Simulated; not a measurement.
Computed results, one entry a study.

```
λ, α²F and ρ(T) of FeGe (P6/mmm)
1.0
     4.89916    0.00000    0.00000
    -2.44958    4.24280    0.00000
     0.00000    0.00000    3.97496
Fe Ge
3 3
Direct
  0.50000 0.00000 0.00000
  0.50000 0.50000 0.00000
  0.00000 0.50000 0.00000
  0.00000 0.00000 0.00000
  0.33333 0.66667 0.50000
  0.66667 0.33333 0.50000
# method: DFT PBEsol, scalar-relativistic, plane waves, PAW
# program: unnamed code
# settings of one run: cutoff 420 eV, 9×9×9 k-mesh, Gaussian occupations, smearing width 0.15 eV, collinear spin, 12×12×16 scattering mesh, 3×3×3 q-mesh, starting moments 1.45 1.45 1.45 0 0 0 μB
# cost: 6 runs, 4.2 min in all on 1 × NVIDIA GB200 with 16 threads of Arm Neoverse V2, shared host (the runs of this entry)
# notes: The run is spin-polarised, with a total moment of 3.84 μB a cell (absolute 4.38). The program’s warnings: phonon interpolation lacks quadrupole term. The Sommerfeld coefficient follows from γ = (π²/3) k_B² N(E_F)(1 + λ) with both spins counted, 5.81 with the factor and 3.52 without (mJ/(mol K²), run with q 3×3×3, k 9×9×9, scattering 12×12×16). At 800 K the mean free path from ρℓ/ρ falls to about 1.0 nm in the direction where it is shortest, a few atomic spacings, where real metals begin to saturate below the Boltzmann values. At 300 K the Hall coefficient is of either sign, by the direction of the field; [rest of the remark cut]
# run: PBEsol, q 3×3×3, k 9×9×9, scattering 12×12×16
# coupling constant λ: spin up: 0.316; spin down: 0.738
# log mean phonon energy ħω_log: spin up: 17.6 meV; spin down: 20.8 meV
# states at the Fermi level: spin up: 0.966 states/eV/spin/cell; spin down: 3.52 states/eV/spin/cell
# resistivity at 300 K: 60.4, 60.4, 8.46 μΩ cm (xx, yy, zz)
# Drude plasma energy: spin up: 1.95, 1.95, 5.97 eV (xx, yy, zz); spin down: 2.35, 2.35, 3.80 eV (xx, yy, zz)
# resistivity times mean free path: 17.3, 17.3, 5.55 × 10⁻¹⁶ Ω m² (xx, yy, zz)
# Hall coefficient at 300 K: 37, 37, -14 (field along x, y, z) × 10⁻¹¹ m³/C
# change between its two finest scattering meshes: λ 3 %, resistivity at 300 K 7 %
# time of that run: 2.2 min
```

[Logs are printed without paths, hosts, clocks, repeated set-up lines and the standing remarks that a program may print on its own settings, such as how far it seeks lower states.]

[Hosts, paths, dates, database ids (printed as entryN), source tags and the programs' standing remarks are cut or masked in the printed files.]
